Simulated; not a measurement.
## Collinear magnetic orders of MnBi2Te4

Wanted: the moments of MnBi2Te4 and the energy of each order that was tried.

Program: an electronic-structure code. Level of theory: PBEsol with U = 4 eV on Mn d; plane-wave spin-polarised DFT, collinear, default PAW files, self-consistent single point. Results are calculated unless marked as measured.

## (1) Set-up

The structure is trigonal, space group R-3m (No. 166). Conventional cell: a = 4.334 Å, b = 4.334 Å, c = 40.910 Å, α = 90.00°, β = 90.00°, γ = 120.00°. Nearest to Mn lie 6 Te at 2.97 Å. Nearest to Bi lie 6 Te at 3.03 to 3.30 Å. Te has 3 Bi at 3.03 Å nearest. Nearest to Te lie 3 Mn at 2.97 Å and 3 Bi at 3.30 Å. Farther neighbours and most contacts between anions are not listed.

As a file:

```cif
data_structure
_symmetry_space_group_name_H-M 'R-3m:H'
_symmetry_Int_Tables_number 166
_cell_length_a 4.3337
_cell_length_b 4.3337
_cell_length_c 40.9103
_cell_angle_alpha 90.000
_cell_angle_beta 90.000
_cell_angle_gamma 120.000
_cell_volume 665.40
loop_
_atom_site_label
_atom_site_type_symbol
_atom_site_symmetry_multiplicity
_atom_site_Wyckoff_symbol
_atom_site_fract_x
_atom_site_fract_y
_atom_site_fract_z
_atom_site_occupancy
Mn1 Mn 3 a 0.00000 0.00000 0.00000 1
Bi1 Bi 6 c 0.66667 0.33333 0.75823 1
Te1 Te 6 c 0.33333 0.66667 0.79997 1
Te2 Te 6 c 0.33333 0.66667 0.96107 1
```

## (2) Order 1, typed as ferro +

A self-consistent run from these starting moments shows which magnetic state they lead to.

All moments start parallel, the simplest order.

input.yaml

```yaml
crystal:
  lattice:
    - [2.16685, 1.2510314308, 13.6367666667]
    - [-2.16685, 1.2510314308, 13.6367666667]
    - [0.0, -2.5020628616, 13.6367666667]
  atoms:
    - { symbol: Mn, position: [0.0, 0.0, 0.0], spin: 4.5 }
    - { symbol: Bi, position: [0.4249, 0.4249, 0.4249] }
    - { symbol: Bi, position: [0.5751, 0.5751, 0.5751] }
    - { symbol: Te, position: [0.1333, 0.1333, 0.1333] }
    - { symbol: Te, position: [0.8667, 0.8667, 0.8667] }
    - { symbol: Te, position: [0.2944, 0.2944, 0.2944] }
    - { symbol: Te, position: [0.7056, 0.7056, 0.7056] }
magnetization:
  spin_polarized: true
kpoints:
  mp_grid: { grid: [8, 8, 8] }
hamiltonian:
  xc: pbesol
  hubbard: { sites: [{ species: Mn, l: d, u_eff: 4.0 }] }
scf:
  occupations: { method: fermi_dirac, width: 0.1 }
checkpoint:
  write: ground.run
  compress: false
  write_wavefunctions: false
  write_every: 100000
output:
  write_density: true
  write_potential: true
  elf: true
  volumetric_format: npy
```

Command:

```bash
$ dft run input.yaml --threads 8 --pin off --max-ram 15360MiB --backend cpu --events-out ev --progress --plain --runs-dir out
```

Numbers of over 12 decimals in the logs are rounded to 6 here.

The program printed:

```text
basis.fft_grid_basis auto: the FFT boxes are laid along the combinations [[1, -1, 0], [0, 1, 0], [0, -1, 1]] of the cell's own vectors, 4.334, 13.864 and 4.334 Å long. The dense box has 30×96×30 points. Along the cell's own vectors, as sized, it would have 96×96×96, 10.24 times as many. Of the 12 symmetry operations that the crystal satisfies within crystal.symmetry.tolerance (time reversal apart; of a slab, those th [...]
Mn: projections on atomic orbitals take those of the free atom [Ne] 3s2 3p6 3d5 4s2, of charge +0.00 (hamiltonian.pseudopotentials.projection_atoms); the dataset's partial waves leave at most 9.0e-7 of an orbital's norm unspanned inside its sphere
Bi: projections on atomic orbitals take those of the free atom [Xe 4f14] 5d10 6s2 6p3, of charge +0.00 (hamiltonian.pseudopotentials.projection_atoms); the dataset's partial waves leave at most 4.7e-5 of an orbital's norm unspanned inside its sphere
Te: projections on atomic orbitals take those of the free atom [Kr] 4d10 5s2 5p4, of charge +0.00 (hamiltonian.pseudopotentials.projection_atoms); the dataset's partial waves leave at most 7.8e-6 of an orbital's norm unspanned inside its sphere
Engine: dft, aarch64-unknown-linux-gnu
Pseudopotentials: kind: paw
Pseudopotential: Mn, paw, valence charge 15, recommended cutoff 420 eV (normal), Mn.paw
Pseudopotential: Bi, paw, valence charge 15, recommended cutoff 420 eV (normal), Bi.paw
Pseudopotential: Te, paw, valence charge 16, recommended cutoff 420 eV (normal), Te.paw
Functional definition: PBEsol
  exchange = pbesol_x
  correlation = pbesol_c
Crystal: 7 atoms, lattice volume = 221.799 Å³
Basis set: ecut = 420 eV, 4341 PW (Γ), FFT grids on a1−a2, a2, −a2+a3
Bands: 69, of which v1, the nominal top of the filled ones, is band 55 counted from 1 (54 counted from 0)
Symmetry: 12 space group operations
Space group: R-3m (ITA 166), of the structure as read, at distance tolerance 6.1e-5 Å
Magnetic group: BNS 166.97 (UNI 1327), of the structure as read, at distance tolerance 6.1e-5 Å
k-points: 65 of 512
Non-local potential: Mn, projectors of the file, l = 0: 3, l = 1: 2, l = 2: 3, l = 3: 1
Non-local potential: Bi, projectors of the file, l = 0: 2, l = 1: 2, l = 2: 2, l = 3: 2
Non-local potential: Te, projectors of the file, l = 0: 2, l = 1: 2, l = 2: 2, l = 3: 2
PAW form: soft (Blöchl's): semilocal exchange-correlation on the pseudo side does not see the compensation charge
PAW frozen core: Mn, regenerated for the run's functional, and the local potential with it (the file was generated under x = pbe(κ = 0.804, μ = 0.219515), c = pbe(β = 0.066725))
PAW frozen core: Bi, regenerated for the run's functional, and the local potential with it (the file was generated under x = pbe(κ = 0.804, μ = 0.219515), c = pbe(β = 0.066725))
PAW frozen core: Te, regenerated for the run's functional, and the local potential with it (the file was generated under x = pbe(κ = 0.804, μ = 0.219515), c = pbe(β = 0.066725))
PAW one-centre angular grid: Mn, 590 points (default); XC on 64 Gauss nodes
PAW one-centre angular grid: Bi, 590 points (default); XC on 64 Gauss nodes
PAW one-centre angular grid: Te, 590 points (default); XC on 64 Gauss nodes
Initial density: superposition of atomic densities (chi_scale 0.1, normalization cell, long waves kept whole (reshape's long-wave potential 1.04 eV rms))
Starting moments: Σ|m| = 4.5 μB on 1 of 7 sites
Initial wavefunctions: pseudopotential atomic-orbital guess
Functional: x = pbesol(κ = 0.804, μ = 0.123457), c = pbesol(β = 0.046)
SCF iter   1: F=—  HF=-55970.226175 eV  |F-HF|=—  |Δ(HF+E_count)|=         —  Δρ=2.04e-1 (↑3.33e-2 ↓2.04e-1)  dr2=4.13e2  dr2_m=1.59e1  M=0.697 μB ∫|m|=0.927 μB  β_m=0.30  ethr=3.10e-3  ⟨swp⟩=9.4  Hψ=38894  notcnv=0  defer=24
preconditioner: auto → Kerker (q_TF=auto, 2.424 Å⁻¹)  [metal: Δε(μ)=0.007 eV  Ē_g=8.937 eV  σ=0.100 eV  W_gap=0.02  n_scr=58 (ndim 8)  ℏωp=16.0 eV  f_vac=0.007  D(μ)=5.42/eV (n_scr^D=44)]
spin=Collinear: Kerker preconditioning applied to the charge; magnetization (m = ρ↑ − ρ↓) channel mixes plain (no charge-response kernel on spin).
SCF iter   2: F=—  HF=-55963.530608 eV  |F-HF|=—  |Δ(HF+E_count)|=    6.70e0  Δρ=6.16e-2 (↑4.56e-2 ↓6.16e-2)  dr2=2.68e1  dr2_m=6.04e-1  M=4.981 μB ∫|m|=4.983 μB  β_m=1.00  ethr=3.10e-3  ⟨swp⟩=4.5  Hψ=22332  notcnv=0  defer=466
preconditioner: auto → Resta (q_TF=auto, 2.424 Å⁻¹)  ε∞=4.4  [insulator: Δε(μ)=0.267 eV  Ē_g=8.677 eV  σ=0.100 eV  W_gap=0.58  n_scr=58 (ndim 8)  ℏωp=16.0 eV  f_vac=0.004  D(μ)=0.26/eV (n_scr^D=0)  ε∞_Penn≈4.4]
spin=Collinear: Resta preconditioning applied to the charge; magnetization (m = ρ↑ − ρ↓) channel mixes plain (no charge-response kernel on spin).
SCF iter   3: F=—  HF=-55959.041355 eV  |F-HF|=—  |Δ(HF+E_count)|=    4.49e0  Δρ=3.31e-2 (↑9.86e-3 ↓3.31e-2)  dr2=3.70e0  dr2_m=3.53e-1  M=5.001 μB ∫|m|=5.053 μB  β_m=1.00  ethr=3.10e-3  ⟨swp⟩=4.5  Hψ=21969  notcnv=0  defer=293
SCF iter   4: F=—  HF=-55958.398699 eV  |F-HF|=—  |Δ(HF+E_count)|=   6.43e-1  Δρ=1.17e-2 (↑4.85e-3 ↓1.17e-2)  dr2=7.48e-1  dr2_m=6.36e-2  M=5.000 μB ∫|m|=5.077 μB  β_m=0.30  ethr=3.10e-3  ⟨swp⟩=3.3  Hψ=19901  notcnv=0  defer=308
Mixer restart at iter 4: flushing history
spin-set hold released at iteration 4 (site moments contracting): the magnetisation degrees of freedom join the quasi-Newton model from the next iteration; the mixer history was flushed
SCF iter   5: F=—  HF=-55958.628395 eV  |F-HF|=—  |Δ(HF+E_count)|=   2.30e-1  Δρ=7.50e-3 (↑5.21e-3 ↓7.50e-3)  dr2=1.83e-1  dr2_m=5.86e-2  M=5.001 μB ∫|m|=5.063 μB  β_m=0.57  ethr=6.86e-4  ⟨swp⟩=2.9  Hψ=12169  notcnv=0  defer=305
SCF iter   6: F=—  HF=-55958.904470 eV  |F-HF|=—  |Δ(HF+E_count)|=   2.76e-1  Δρ=4.32e-3 (↑2.28e-3 ↓4.32e-3)  dr2=2.72e-1  dr2_m=1.32e-2  M=5.000 μB ∫|m|=5.090 μB  β_m=0.66  ethr=1.68e-4  ⟨swp⟩=3.1  Hψ=18060  notcnv=0  defer=308
SCF iter   7: F=—  HF=-55958.918118 eV  |F-HF|=—  |Δ(HF+E_count)|=   1.36e-2  Δρ=1.01e-3 (↑6.17e-4 ↓1.01e-3)  dr2=1.24e-2  dr2_m=1.06e-4  M=5.001 μB ∫|m|=5.080 μB  β_m=0.62  ethr=1.68e-4  ⟨swp⟩=2.6  Hψ=11788  notcnv=0  defer=301
SCF iter   8: F=—  HF=-55958.916338 eV  |F-HF|=—  |Δ(HF+E_count)|=   1.78e-3  Δρ=6.03e-4 (↑6.03e-4 ↓2.33e-4)  dr2=7.95e-4  dr2_m=1.80e-4  M=5.001 μB ∫|m|=5.080 μB  β_m=0.66  ethr=1.14e-5  ⟨swp⟩=2.0  Hψ=17480  notcnv=0  defer=297
SCF iter   9: F=—  HF=-55958.916570 eV  |F-HF|=—  |Δ(HF+E_count)|=   2.32e-4  Δρ=1.52e-4 (↑1.52e-4 ↓1.05e-4)  dr2=1.87e-4  dr2_m=5.28e-6  M=5.001 μB ∫|m|=5.080 μB  β_m=0.83  ethr=7.29e-7  ⟨swp⟩=2.0  Hψ=15559  notcnv=0  defer=297
SCF iter  10: F=—  HF=-55958.916655 eV  |F-HF|=—  |Δ(HF+E_count)|=   8.51e-5  Δρ=3.53e-5 (↑3.35e-5 ↓3.53e-5)  dr2=1.95e-5  dr2_m=4.81e-8  M=5.001 μB ∫|m|=5.080 μB  β_m=0.90  ethr=1.71e-7  ⟨swp⟩=2.0  Hψ=10477  notcnv=0  defer=297
SCF iter  11: F=—  HF=-55958.916664 eV  |F-HF|=—  |Δ(HF+E_count)|=   8.54e-6  Δρ=1.94e-5 (↑1.94e-5 ↓1.04e-5)  dr2=1.88e-6  dr2_m=7.10e-8  M=5.001 μB ∫|m|=5.080 μB  β_m=0.95  ethr=1.79e-8  ⟨swp⟩=2.3  Hψ=13212  notcnv=0  defer=297
SCF iter  12: F=—  HF=-55958.916664 eV  |F-HF|=—  |Δ(HF+E_count)|=   6.72e-7  Δρ=4.99e-6 (↑4.99e-6 ↓3.56e-6)  dr2=1.67e-7  dr2_m=2.58e-9  M=5.001 μB ∫|m|=5.080 μB  β_m=0.97  ethr=1.72e-9  ⟨swp⟩=2.0  Hψ=13961  notcnv=0  defer=297
SCF iter  13: F=-55958.916665 eV  HF=-55958.916665 eV  |F-HF|=4.71e-9  |Δ(HF+E_count)|=   8.05e-8  Δρ=8.42e-7 (↑8.19e-7 ↓8.42e-7)  dr2=1.53e-8  dr2_m=1.20e-11  M=5.001 μB ∫|m|=5.080 μB  ethr=9.17e-11  ⟨swp⟩=13.1  Hψ=35083  notcnv=0
SCF 1 converged in 13 iterations: F = -55958.916665 eV  dr2 = 1.53e-8
  greatest PAW one-centre occupation: 1.003 electrons in one spin orbital (limit 2), on the Mn atom at site 0 (counted from 0), in its partial waves of l = 1
SCF converged after 13 iterations
Magnetization: 5.0010 μB (57.0005 up, 51.9995 down)
Absolute magnetization: 5.0836 μB (∫|ρ↑−ρ↓|, with the PAW one-centre terms)
Spin contamination: 0.0347 ħ² per cell (⟨S²⟩ above its minimum at these occupations)
Per-site moments (μB) at R_I (Å): [(4.610522, 1.223481), (0.024950, 1.249492), (0.024950, 1.249492), (0.021404, 1.249492), (0.021404, 1.249492), (-0.010339, 1.223481), (-0.010339, 1.223481)]
Free energy (F): -55958.916665 eV
Harris-Foulkes:  -55958.916665 eV  (|F-HF|=4.71e-9)
Internal energy: -55958.912343 eV  (E = F + TS)
E sigma→0 (E₀):  -55958.914504 eV
Entropy (-TS):   -0.004321 eV (-0.617 meV/atom)
Fermi energy:    9.535135 eV
--- Per-component energies (eV) ---
  E_band       = -1583.696552
  E_kinetic    = 1622.729369
  E_local      = -10923.803891  (includes V_loc(G=0)·N_el)
  E_nonlocal   = 149.344124
  E_hartree    = 5413.182297
  E_xc         = -903.885552
  E_vxc        = -845.737825  (∫ρ·V_xc dr)
  E_hubbard    = 0.565901  (on-site DFT+U / exact-exchange correction)
  E_vhub       = -9.387777  (the Hubbard potential's part of the band-sum identity)
  E_paw        = -40634.591932  (= ΣΔE_a)
  E_vpaw       = -2403.203487  (= ΣTr[D̂ρ^β])
  E_aug_tail   = -0.001647  (compensation charges beyond the density's cutoff)
  E_ewald      = -10684.299428
  E_core_change = 1.848416  (= ΣΔE_core)
  E_smearing   = -0.004321  (= −TS)
  E_closure    = 0.000000  (closes the sum)
  Σ components = -55958.916665   (vs F -55958.916665, Δ=0.00e0)
--- Band table (eV; the first three rows and the last of 130) ---
  k-point 0 ↑: bands = [... 51 lower, 7.7599, 8.5502, 8.5502, 8.7516, 8.7516, 9.3268, 9.7543, 10.5914, ... 10 higher]
  k-point 1 ↑: bands = [... 51 lower, 7.9547, 8.2063, 8.2918, 8.5576, 8.9139, 8.9702, 10.3249, 10.5659, ... 10 higher]
  k-point 2 ↑: bands = [... 51 lower, 7.2408, 7.5267, 8.0377, 8.1524, 8.6985, 8.7362, 10.3621, 11.0533, ... 10 higher]
  k-point 64 ↓: bands = [... 51 lower, 9.0748, 10.1627, 10.4647, 10.4647, 10.5872, 10.6294, 10.6294, 11.6298, ... 10 higher]
Occupation matrices written to <dir>
```

Run time: 24 s. Hardware: 8 threads of Arm Neoverse V2, shared host; peak memory 2.2 GiB; 3.1 min of CPU time.

Site moment by atom:

| atom | site moment (μB) |
| --- | --- |
| Mn1 | 4.61 |
| Bi2 | 0.02 |
| Bi3 | 0.02 |
| Te4 | 0.02 |
| Te5 | 0.02 |
| Te6 | -0.01 |
| Te7 | -0.01 |

The run ends ferromagnetic, with moments up to 4.61 μB.

Spin density in the ac plane of the conventional cell at fractional y = 0.000, with atoms of Mn and Bi and Te within 0.2 Å of it.

Values in e/Å³, 24 rows by 14 columns, each cell a mean:
```
1.5 0.7 0.2 0.1 0.0 0.0 0.0 0.0 0.0 0.0 0.0 0.1 0.4 1.1
0.0 0.0 0.0 0.0 0.0 0.0 0.0 0.0 0.0 0.0 0.0 0.0 0.0 0.0
0.0 0.0 0.0 0.0 0.0 0.0 0.0 0.0 0.0 0.0 0.0 0.0 0.0 0.0
0.0 0.0 0.0 0.0 0.0 0.0 0.0 0.0 0.0 0.0 0.0 0.0 0.0 0.0
0.0 0.0 0.0 0.0 0.0 0.0 0.0 0.0 0.0 0.0 0.0 0.0 0.0 0.0
0.0 0.0 0.0 0.0 0.0 0.0 0.0 0.0 0.0 0.0 0.0 0.0 0.0 0.0
0.0 0.0 0.0 0.0 0.0 0.0 0.0 0.0 0.0 0.0 0.0 0.0 0.0 0.0
0.0 0.0 0.0 0.0 0.0 0.0 0.0 0.0 0.0 0.0 0.0 0.0 0.0 0.0
0.0 0.0 0.0 0.0 0.0 0.0 0.0 0.0 0.0 0.0 0.0 0.0 0.0 0.0
0.0 0.0 0.0 0.0 0.0 0.0 0.0 0.0 0.0 0.0 0.0 0.0 0.0 0.0
0.0 0.0 0.0 0.0 0.0 0.0 0.0 0.0 0.0 0.0 0.0 0.0 0.0 0.0
0.0 0.0 0.0 0.0 0.0 0.0 0.0 0.0 0.0 0.0 0.0 0.0 0.0 0.0
0.0 0.0 0.0 0.0 0.0 0.0 0.0 0.0 0.0 0.0 0.0 0.0 0.0 0.0
0.0 0.0 0.0 0.0 0.0 0.0 0.0 0.0 0.0 0.0 0.0 0.0 0.0 0.0
0.0 0.0 0.0 0.0 0.0 0.0 0.0 0.0 0.0 0.0 0.0 0.0 0.0 0.0
0.0 0.0 0.0 0.0 0.0 0.0 0.0 0.0 0.0 0.0 0.0 0.0 0.0 0.0
0.0 0.0 0.0 0.0 0.0 0.0 0.0 0.0 0.0 0.0 0.0 0.0 0.0 0.0
0.0 0.0 0.0 0.0 0.0 0.0 0.0 0.0 0.0 0.0 0.0 0.0 0.0 0.0
0.0 0.0 0.0 0.0 0.0 0.0 0.0 0.0 0.0 0.0 0.0 0.0 0.0 0.0
0.0 0.0 0.0 0.0 0.0 0.0 0.0 0.0 0.0 0.0 0.0 0.0 0.0 0.0
0.0 0.0 0.0 0.0 0.0 0.0 0.0 0.0 0.0 0.0 0.0 0.0 0.0 0.0
0.0 0.0 0.0 0.0 0.0 0.0 0.0 0.0 0.0 0.0 0.0 0.0 0.0 0.0
0.0 0.0 0.0 0.0 0.0 0.0 0.0 0.0 0.0 0.0 0.0 0.0 0.0 0.0
2.3 1.1 0.3 0.1 0.0 0.0 0.0 0.0 0.0 0.0 0.0 0.1 0.6 1.8
```
Columns run along a (4.3 Å), rows up along c (40.9 Å), edges of the conventional cell, whose origin can differ from the input's. Atoms in or near the plane, at fractional coordinates: Mn at (0.00, 0.00), Bi at (0.00, 0.42), Bi at (0.00, 0.58), Te at (0.00, 0.13), Te at (0.00, 0.87), Te at (0.00, 0.29), Te at (0.00, 0.71).

Valence density in the ac plane of the conventional cell at fractional y = 0.000, with atoms of Mn and Bi and Te within 0.2 Å of it. It is the smooth field of the valence electrons, not physical close to the nuclei.

Ten steps, logarithmic in the rise over the least value, from '0' (0.03 × 1e0 e/Å³) to '9' (7.73 × 1e0 e/Å³), each cell a mean:
```
87422222222358
00001222211000
76422222222356
98632100012479
00001222211000
00011233221000
87532111112468
87532111112468
00011222221000
66421111112356
87642211123578
00001122211000
00011222211000
88642111123578
55321122212245
00011222221000
98532111123479
76422111112357
00011233221000
00001122211000
98632100013479
54322222222245
00001222211000
98521222222369
```
Columns run along a (4.3 Å), rows up along c (40.9 Å), edges of the conventional cell, whose origin can differ from the input's. Atoms in or near the plane, at fractional coordinates: Mn at (0.00, 0.00), Bi at (0.00, 0.42), Bi at (0.00, 0.58), Te at (0.00, 0.13), Te at (0.00, 0.87), Te at (0.00, 0.29), Te at (0.00, 0.71).

ELF in the ac plane of the conventional cell at fractional y = 0.000, with atoms of Mn and Bi and Te within 0.2 Å of it. It is the smooth field of the valence electrons, not physical close to the nuclei.

Ten even steps from '_' (0.05) to '@' (0.59), each cell a mean:
```
++==--==**##%%%%%%##++----++
____..::==**####**++--..____
++**####**++======++####**++
==**%%%%##==..__::++%%%%##++
......--++%%@@@@@@##==::....
____..::==**####**++--..____
++**##%%**==::::--++##%%##**
++++##%%##==::..--**%%%%**++
____..--**%%%%%%%%##++::____
========++++******++++======
====++****++++++++******++--
____..--++########**==::____
____..--**##%%%%%%##++::..__
--==++**++++====++++++**++--
========++**######**++======
__....--++####%%##**==::..__
==++##@@%%++::..--**@@%%**==
****####**==::::--++**####**
____..::++**######**==..____
::::::--++##%%@@%%**==::::::
--++%%@@%%==..__::**@@@@**==
++******++++======++******++
____..::++**######**==::____
##++----++########**==--==**
```
Columns run along a (4.3 Å), rows up along c (40.9 Å), edges of the conventional cell, whose origin can differ from the input's. Atoms in or near the plane, at fractional coordinates: Mn at (0.00, 0.00), Bi at (0.00, 0.42), Bi at (0.00, 0.58), Te at (0.00, 0.13), Te at (0.00, 0.87), Te at (0.00, 0.29), Te at (0.00, 0.71).

(Continued in part 2 of 2.)

[Logs and program files are shortened in this print: banners, set-up blocks, solver, clock and traceback lines can be left out without a mark of their own.]

[Logs are printed without paths, hosts, clocks, repeated set-up lines and the standing remarks that a program may print on its own settings, such as how far it seeks lower states.]

[Hosts, paths, dates, database ids (printed as entryN), source tags and the programs' standing remarks are cut or masked in the printed files.]

[Where a cell is said to come from a database of computed structures, the database is the Materials Project.]
